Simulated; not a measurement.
# Charge state −3 of V_Mg-Cl_F in MgF2 (P4_2/mnm), part 2 of 2

One charge state (−3) of a complex in MgF2 (P4_2/mnm), run in a cell of 72 host atoms with 1 site emptied and Cl put on another atom's site.

Plane-wave PAW DFT, PBEsol; relaxation and single points of a defect supercell at fixed charge in a uniform background.

So far: The structure; Relaxation, PBEsol.

### 3. Single point on the relaxed structure

Level of this step: plane-wave PAW DFT, PBEsol; single point of a charged defect supercell on the structure relaxed with PBEsol; PAW set soft_1.

Defect states can disperse in a cell of this size, so the energy is taken again at a 2×2×2 shifted mesh, on the relaxed structure. This run also reports how far each state near the gap is spread, and the spin density at the nuclei.

The sampling is now a 2×2×2 shifted mesh.

qm3_M1.point/input.yaml reads:

```yaml
crystal:
  checkpoint: "../qm3_M1.relax.run"
  host: checkpoint
total_charge: -3
basis:
  ecutwfc: 420
  xc_grid: 2
hamiltonian:
  xc: pbesol
  pseudopotentials: { kind: paw, paw: { folder: soft_1 }, xc_functional: pbe }
kpoints:
  mp_grid: { grid: [2, 2, 2], shift: [0.5, 0.5, 0.5] }
magnetization:
  spin_polarized: true
  initial_magnetization: 1
  spin_locking: { lock_magnetization: hard }
scf:
  occupations: { method: fermi_dirac, width: 0.01 }
  max_iter: 60
output:
  forces: true
  eigenvalues: true
  charged_corrections:
    epsilon: [2.03, 2.03, 2.06]
    static_epsilon: [5.73, 5.73, 4.84]
    defect_position: [0.575866, 0.575866, 0.666667]
  eigenstates: { localisation: true }
  populations: true
  efg: {}
  band_densities: [{ bands: [v1, v1] }, { bands: [c1, c1] }]
  write_density: true
  write_potential: true
  volumetric_format: npy
checkpoint:
  read: "../qm3_M1.relax.run"
  write: "../qm3_M1.point.run"
  compress: false
  write_wavefunctions: false
  write_every: 100000
```

Launch:

```console
$ dft run input.yaml --threads 4 --pin off --max-ram 15073MiB --backend cpu --events-out ev --progress --plain --runs-dir out
```

Numbers of over 12 decimals in the logs are rounded to 6 here.

Output:

```text
[...]
crystal.checkpoint: the structure is that of <dir>, a `relax` run, at its step 8: its result, under pbesol at a charge of -3 e; 71 atoms read, 0 with a starting moment; crystal.structure_sha256 for this input is
[...]
Crystal: 71 atoms, lattice volume = 791.292 Å³
Basis set: ecut = 420 eV, 15483 PW (Γ), exchange–correlation on 128×128×128 points (8 copies of the dense FFT grid, shifted against one another)
Bands: 356, of which v1, the nominal top of the filled ones, is band 285 counted from 1 (284 counted from 0)
Symmetry: 1 space group operations
[...]
k-points: 4 of 8 (time reversal used)
[...]
Stability of the state it starts from, as read at its close in the collinear treatment: not read negative (Ritz values of 1 − χ₀K, real part plus size of imaginary part, from 1.0 to 1.4, by its mixing steps under no symmetry); [...]
Starting moments: Σ|m| = 1 μB on 71 of 71 sites; this step starts from the density that it was given
[...]
iter 1 solved again at ethr=6.88e-8 eV; its pass at ethr=3.10e-3 eV (dr2=3.92e-4 eV) is discarded
[...]
SCF iter   5: F=-82751.614157 eV  HF=-82751.614157 eV  |F-HF|=1.92e-9  |Δ(HF+E_count)|=   7.83e-8  Δρ=9.79e-7 (↑9.79e-7 ↓9.38e-7)  dr2=3.56e-8  dr2_m=2.85e-10  M=1.000 μB ∫|m|=1.014 μB  ethr=1.76e-11  ⟨swp⟩=11.4  Hψ=17641  notcnv=0
SCF 1 converged in 5 iterations: F = -82751.614157 eV  dr2 = 3.56e-8
[...]
SCF converged after 5 iterations
Magnetization: 1.0000 μB (285.0000 up, 284.0000 down)
Absolute magnetization: 1.0151 μB (∫|ρ↑−ρ↓|, with the PAW one-centre terms)
[...]
Per-site moments (μB) at R_I (Å): [(0.00384724, 0.805817), (0.00545332, 0.815918), (0.00212615, 0.805817), [... 68 left out ...]
Free energy (F): -82751.614157 eV
[...]
Internal energy: -82751.614157 eV  (E = F + TS)
E sigma→0 (E₀):  -82751.614157 eV
Fermi energy:    9.572506 (↑ 10.114590, ↓ 6.895604) eV
[...]
--- Forces (eV/Å), atoms counted from 1 ---
  atom   1  Mg     0.00069277     0.00061097    -0.00051734
  atom   2  Mg    -0.00030220    -0.00013055     0.00235682
  [... 12 atoms left out ...]
  atom  15  F     -0.00019141    -0.00004631     0.00076595
  [... 12 atoms left out ...]
  atom  28  F     -0.00100867    -0.00115668    -0.00099661
  [... 5 atoms left out ...]
  atom  34  F      0.00044139     0.00059204     0.00110004
  [... 13 atoms left out ...]
  atom  48  F     -0.00081180    -0.00094131    -0.00104651
  [... 5 atoms left out ...]
  atom  54  F      0.00038577     0.00024084     0.00122879
  [... 1 atom left out ...]
  atom  56  Mg    -0.00129864    -0.00129808     0.00149388
  [... 4 atoms left out ...]
  atom  61  Mg    -0.00137818    -0.00118858     0.00056387
  atom  62  Mg     0.00048684    -0.00001790    -0.00045752
  [... 4 atoms left out ...]
  atom  67  Mg     0.00035532    -0.00000813    -0.00119288
  [... 2 atoms left out ...]
  atom  70  Cl    -0.00025973    -0.00121316    -0.00785032
  [... 1 atom left out ...]
  max |Σ_I F_I| component: 5.41e-5 eV/Å
--- PAW observables at the nuclei: V_zz in 10²¹ V/m², potentials from the cell's mean, atoms counted from 1 ---
  [... 28 lines on atoms farther from the defect left out ...]
  atom  15  F  V_zz =    +3.836500   η = 0.3980   by run symmetry: allowed
            electrostatic potential = -736.997698 V   contact ρ = 3115.387879 e/Å³   contact ρ_s (e/Å³): all electrons +0.209866, valence +0.218968
  [... 24 lines on atoms farther from the defect left out ...]
  atom  28  F  V_zz =    +5.737316   η = 0.2514   by run symmetry: allowed
[...]
atom  34  F  V_zz =    +5.737475   η = 0.2535   by run symmetry: allowed
[...]
atom  48  F  V_zz =    +5.737729   η = 0.2510   by run symmetry: allowed
[...]
atom  54  F  V_zz =    +5.737939   η = 0.2527   by run symmetry: allowed
[...]
atom  56  Mg V_zz =    +1.195001   η = 0.7380   by run symmetry: allowed
[...]
atom  61  Mg V_zz =    -0.624905   η = 0.5346   by run symmetry: allowed
[...]
atom  62  Mg V_zz =    +1.191387   η = 0.7387   by run symmetry: allowed
[...]
atom  67  Mg V_zz =    -0.632552   η = 0.5318   by run symmetry: allowed
[...]
atom  70  Cl V_zz =    -4.953332   η = 0.0397   by run symmetry: allowed
[...]
F Makov-Payne    = n/a  (the rows are of the electrons' constant alone; dft place-levels tells what screens the charge)
[...]
--- Band table (eV; the first three rows and the last of 8) ---
[...]
[... further k-points left out ...]
--- Löwdin populations: 71 sites ---
  site symbol       q [e]    m [muB]
     0     Mg      8.3855     0.0370
     1     Mg      8.3986     0.0501
  [... 12 atoms left out ...]
    14      F      7.7890     0.0034
  [... 12 atoms left out ...]
    27      F      7.7981     0.0028
  [... 5 atoms left out ...]
    33      F      7.7981     0.0028
  [... 13 atoms left out ...]
    47      F      7.7981     0.0028
  [... 5 atoms left out ...]
    53      F      7.7981     0.0028
  [... 1 atom left out ...]
    55     Mg      8.3627     0.0141
  [... 4 atoms left out ...]
    60     Mg      8.4173     0.0280
    61     Mg      8.3627     0.0141
  [... 4 atoms left out ...]
    66     Mg      8.4173     0.0280
  [... 2 atoms left out ...]
    69     Cl      7.6614     0.0085
  [... 1 atom left out ...]
  spilling = 0.004536 (of n_electrons = 569.000000)
--- Band densities, each state counted as filled ---
  window                                       electrons  max residual (eV)  cut levels
  bands: [v1, v1]                    1.000000 + 1.000000             1.5e-4           0
  bands: [c1, c1]                    1.000000 + 1.000000             2.4e-4           0
```

It took 2.8 min on 4 threads of Arm Neoverse V2, shared host; peak memory 5.3 GiB; 10 min of CPU time.

In the SCF lines HF is the Harris–Foulkes energy and dr2 the Hartree energy of the density residual, in eV; the loop may stop once dr2 is under the threshold and the program's other checks hold. Hψ counts applications of the Hamiltonian.

Under PBEsol at a 2×2×2 shifted mesh the largest force component on this structure is 0.01 eV/Å.

States next to the filling edge at the first k-point, on the run's own zero (eigenstates.tsv). The participation number counts the atoms that a state is spread over, of 71; bands count from 0.

```csv
spin,band,energy (eV),occupation,participation,largest share on,share
down,278,2.631,1.00,4.8,F15,0.39
down,279,2.665,1.00,6.4,F34,0.20
down,280,2.747,1.00,4.6,F15,0.40
down,281,3.640,1.00,2.5,Cl70,0.62
down,282,3.696,1.00,2.4,Cl70,0.63
down,283,4.182,1.00,1.7,Cl70,0.76
down,284,9.610,0.00,66.5,F57,0.02
down,285,10.791,0.00,55.0,F21,0.02
down,286,10.874,0.00,53.7,F63,0.04
down,287,10.974,0.00,49.3,F57,0.05
down,288,11.844,0.00,54.4,F51,0.03
up,279,2.660,1.00,6.4,F34,0.20
up,280,2.742,1.00,4.6,F15,0.40
up,281,3.634,1.00,2.5,Cl70,0.62
up,282,3.689,1.00,2.4,Cl70,0.63
up,283,4.175,1.00,1.7,Cl70,0.76
up,284,9.534,1.00,66.1,F57,0.02
up,285,10.723,0.00,55.1,F21,0.02
up,286,10.803,0.00,53.4,F63,0.04
up,287,10.901,0.00,49.1,F57,0.05
up,288,11.778,0.00,54.5,F51,0.03
up,289,11.802,0.00,57.2,F65,0.03
```

Under PBEsol at the first k-point of a 2×2×2 shifted mesh, the highest filled state is spin up, spread over 66 of 71 atoms, and the lowest empty one, 0.08 eV above it, is spin down, spread over 66 of 71 atoms.

Löwdin populations of the atoms near the centre, and their excess over far atoms of the same element, which can also hold differences between inequivalent host sites (the log counts sites from 0):

```csv
atom,distance from the centre (Å),electrons,excess
Cl70,0.60,7.661,-
F48,2.58,7.798,0.014
F54,2.58,7.798,0.014
F28,2.58,7.798,0.014
F34,2.58,7.798,0.014
Mg61,2.79,8.417,0.029
Mg67,2.79,8.417,0.029
F15,3.05,7.789,0.005
```

The atoms' spheres hold 0.21 of the 1 μB, none over 0.01 μB.

Contact couplings A = (2/3) μ0 ge μB gN μN ρs / (2S h), for each element's most abundant magnetic isotope:

```csv
atom,isotope,distance from the centre (Å),contact spin density (e/Å³),A (MHz)
F57,19F,4.75,0.682,425.2
F63,19F,4.75,0.682,425.2
F24,19F,7.07,0.668,416.5
F40,19F,7.06,0.668,416.5
F11,19F,6.32,0.658,410.0
F5,19F,6.32,0.656,409.2
F46,19F,5.59,0.652,406.3
F30,19F,5.59,0.652,406.3
F36,19F,5.59,0.651,406.0
F52,19F,5.59,0.651,406.0
```

Spin density in the ab plane at fractional z = 0.667, through the centre, with atoms of Mg and F and Cl within 0.45 Å of it.

Values in units of 1e-3 e/Å³, 13 rows by 16 columns, each cell a mean:
```
1.8 2.9 3.0 2.1 1.0 0.6 0.9 1.1 1.5 2.2 2.3 1.9 1.3 0.8 1.0 1.2
2.9 3.0 2.7 1.7 0.7 7.5 1.4 1.1 2.1 2.1 1.9 1.5 0.3 5.9 4.1 1.1
2.2 1.9 1.7 1.6 0.5 0.9 0.1 0.7 1.0 0.8 0.8 0.9 0.3 1.1 0.8 1.2
1.4 0.6 2.1 0.5 1.1 0.9 0.7 0.5 0.2 0.7 1.6 0.3 0.6 1.1 1.4 1.9
1.3 1.4 6.0 0.2 0.7 0.9 0.6 0.3 0.2 1.5 5.0 2.2 0.3 1.4 2.1 2.3
1.2 0.8 0.5 0.5 0.7 0.6 0.4 0.3 0.3 0.4 1.0 0.6 0.5 1.5 2.3 1.8
1.4 1.8 1.9 1.2 0.7 0.4 0.3 0.3 0.3 0.3 0.2 0.3 0.7 1.3 1.8 1.2
2.0 2.5 2.0 1.1 0.3 0.1 0.1 0.2 0.3 0.4 0.5 0.7 0.3 0.4 0.6 1.1
2.2 2.2 1.8 1.0 0.9 6.0 0.3 0.3 0.5 0.6 0.9 1.0 0.2 4.9 4.7 0.7
1.9 1.2 0.7 0.7 0.4 0.7 0.4 0.7 0.8 0.6 0.6 0.9 0.9 0.7 0.7 1.4
1.7 0.7 4.6 0.5 0.9 1.4 1.5 1.6 1.2 0.2 2.3 1.4 1.2 2.2 2.3 2.5
1.8 0.7 4.7 0.5 1.3 2.1 2.3 2.3 1.6 0.5 4.5 1.8 1.2 2.5 3.1 3.0
1.5 1.5 1.5 1.5 1.9 2.2 2.3 1.4 1.2 1.2 1.1 1.1 1.8 2.6 2.9 1.7
```
Columns run along a (9.3 Å), rows up along b (9.3 Å). Atoms in or near the plane, at fractional coordinates: Mg at (0.00, 0.00), F at (0.34, 0.34), F at (0.15, 0.15), Mg at (0.00, 0.50), F at (0.34, 0.85), F at (0.15, 0.66), Mg at (0.50, 0.00), F at (0.85, 0.35), F at (0.66, 0.15), F at (0.85, 0.85), Cl at (0.62, 0.62).

Valence density in the ab plane at fractional z = 0.667, through the centre, with atoms of Mg and F and Cl within 0.45 Å of it. It is the smooth field of the valence electrons, not physical close to the nuclei.

Values in e/Å³, 13 rows by 16 columns, each cell a mean:
```
 6  0  0  0  0  1  0  4  6  0  0  0  0  1  0  3
 0  0  0  0  1  8  4  0  0  0  0  0  1  7  4  0
 0  0  0  0  1  4  2  0  0  0  0  0  1  4  2  0
 0  1  3  1  0  0  0  0  0  1  1  0  0  0  0  0
 0  2  9  2  0  0  0  0  1  1  1  1  0  0  0  0
 3  0  1  0  0  0  0  0  0  1  1  1  0  0  0  2
14  1  0  0  0  0  0  0  0  0  0  0  0  0  0  8
 1  0  0  0  1  2  1  0  0  0  0  0  0  2  1  1
 0  0  0  0  2  9  4  0  0  0  0  0  1  8  5  0
 0  0  0  0  0  1  1  0  0  0  0  0  0  1  1  0
 0  2  7  2  0  0  0  0  0  1  6  3  0  0  0  0
 0  1  5  2  0  0  0  0  0  1  6  2  0  0  0  0
12  1  0  0  0  0  0  6 11  1  0  0  0  0  0  6
```
Columns run along a (9.3 Å), rows up along b (9.3 Å). Atoms in or near the plane, at fractional coordinates: Mg at (0.00, 0.00), F at (0.34, 0.34), F at (0.15, 0.15), Mg at (0.00, 0.50), F at (0.34, 0.85), F at (0.15, 0.66), Mg at (0.50, 0.00), F at (0.85, 0.35), F at (0.66, 0.15), F at (0.85, 0.85), Cl at (0.62, 0.62).

Electrostatic potential energy in the ab plane at fractional z = 0.667, through the centre, with atoms of Mg and F and Cl within 0.45 Å of it. With pseudopotentials it is smooth inside the atoms' cores, unlike the true potential.

Ten even steps from '_' (-45 eV) to '@' (13 eV), each cell a mean:
```
__..**%%@@@@@@@@@@@@%%==____..**%%@@@@@@@@@@@@%%==__
==**%%%%@@@@@@@@##**%%##++==**%%%%@@@@@@@@%%######++
%%%%%%@@@@@@@@##::..==%%%%%%%%%%@@@@@@@@##--..--%%%%
@@@@@@@@@@@@@@++..__--%%@@@@@@@@@@@@@@@@**..__::##@@
@@@@@@@@@@@@@@##==--**@@@@@@@@@@@@@@@@@@%%==--++@@@@
@@@@@@@@@@@@%%%%%%%%@@@@@@@@@@@@@@@@@@@@@@%%%%@@@@@@
@@@@%%++++##%%@@@@@@@@@@@@@@@@######%%@@@@@@@@@@@@@@
@@@@++....==%%@@@@@@@@@@@@@@**--::--##%%@@@@@@@@@@@@
%%%%++....==@@@@@@@@@@@@@@%%==::..::++%%@@@@@@@@@@%%
**####++++%%@@@@@@@@@@@@@@%%++::..::++@@@@@@@@%%%%##
__--##%%@@@@@@@@@@@@@@@@@@@@##++==++%%@@@@@@@@%%++..
____**%%@@@@@@@@@@@@@@@@@@@@@@%%%%@@@@@@@@@@@@##--__
__..**%%@@@@@@@@@@@@@@@@@@@@@@@@@@@@@@@@@@@@@@%%==__
==**%%%%@@@@@@@@%%%%@@@@@@@@@@@@@@@@@@@@@@%%##%%##++
%%%%%%@@@@@@@@##----**@@@@@@@@@@@@@@@@@@%%--::==%%%%
@@@@@@@@@@@@@@++....--@@@@@@@@@@@@@@@@@@##..__::##@@
@@@@@@@@@@@@@@##--::++@@@@@@@@@@@@@@@@@@%%--::==%%@@
@@@@@@@@@@@@@@@@%%%%@@@@@@@@@@@@@@@@@@@@%%%%%%@@@@@@
@@@@@@****%%@@@@@@@@@@@@@@@@@@@@##**%%%%@@@@@@@@@@@@
@@@@**::..==%%@@@@@@@@@@@@@@@@##::..--%%@@@@@@@@@@@@
%%%%++..__--%%@@@@@@@@@@%%%%%%**..__::%%@@@@@@@@@@%%
**####++==##@@@@@@@@%%%%########==--**@@@@@@@@%%%%##
__--##%%@@@@@@@@@@@@%%**::..--##%%%%@@@@@@@@@@%%**..
____++%%@@@@@@@@@@@@##--______**%%@@@@@@@@@@@@##--__
```
Columns run along a (9.3 Å; values clipped at the 3rd and 97th percentile), rows up along b (9.3 Å). Atoms in or near the plane, at fractional coordinates: Mg at (0.00, 0.00), F at (0.34, 0.34), F at (0.15, 0.15), Mg at (0.00, 0.50), F at (0.34, 0.85), F at (0.15, 0.66), Mg at (0.50, 0.00), F at (0.85, 0.35), F at (0.66, 0.15), F at (0.85, 0.85), Cl at (0.62, 0.62).

### 4. Results

```yaml
charge: −3
total_moment: 1.00 μB, locked in the input
energy_gained_in_the_first_finished_relaxation_of_this_state_as_set_up: 3.87 eV, from the randomly displaced start
largest_displacement_from_the_ideal_sites: 0.39 Å
atoms_nearest_to_the_centre: Cl 0.60, F 2.58, F 2.58, F 2.58, F 2.58, Mg 2.79, Mg 2.79 Å
highest_filled_state_at_the_first_k_point: spin up, spread over 66 of 71 atoms
lowest_empty_state_at_the_first_k_point: 0.08 eV above it, spin down, spread over 66 of 71 atoms
```

What this shows: At charge −3 the cell relaxes by 3.87 eV from its start (a figure that depends in part on that start) in its first finished relaxation; after the last one (PBEsol) atoms stand up to 0.39 Å from the ideal sites; at the first k-point the highest filled state is spread over 66 of 71 atoms and the lowest empty one lies 0.08 eV above it. The energy fell by 3.874 eV from the randomly displaced start; against the sites as typed, Cl70 ends farthest off, by 0.39 Å, once the mean shift is taken out. Under PBEsol the spin or a carrier reads as spread out; as far as it is, those hyperfine couplings shrink as the cell grows and aren't those of a centre alone. What this leaves open: PBEsol makes the gap too small and tends to spread out bound carriers.

[Logs are printed without paths, hosts, clocks, repeated set-up lines and the standing remarks that a program may print on its own settings, such as how far it seeks lower states.]

[Hosts, paths, dates, database ids (printed as entryN), source tags and the programs' standing remarks are cut or masked in the printed files.]

[A defect's name tells the site on which it was built; relaxed atoms can leave that site.]

[For some hosts the program warned that the k-mesh of the response run may be too coarse for force constants and the static dielectric constant; such warnings are not shown here.]
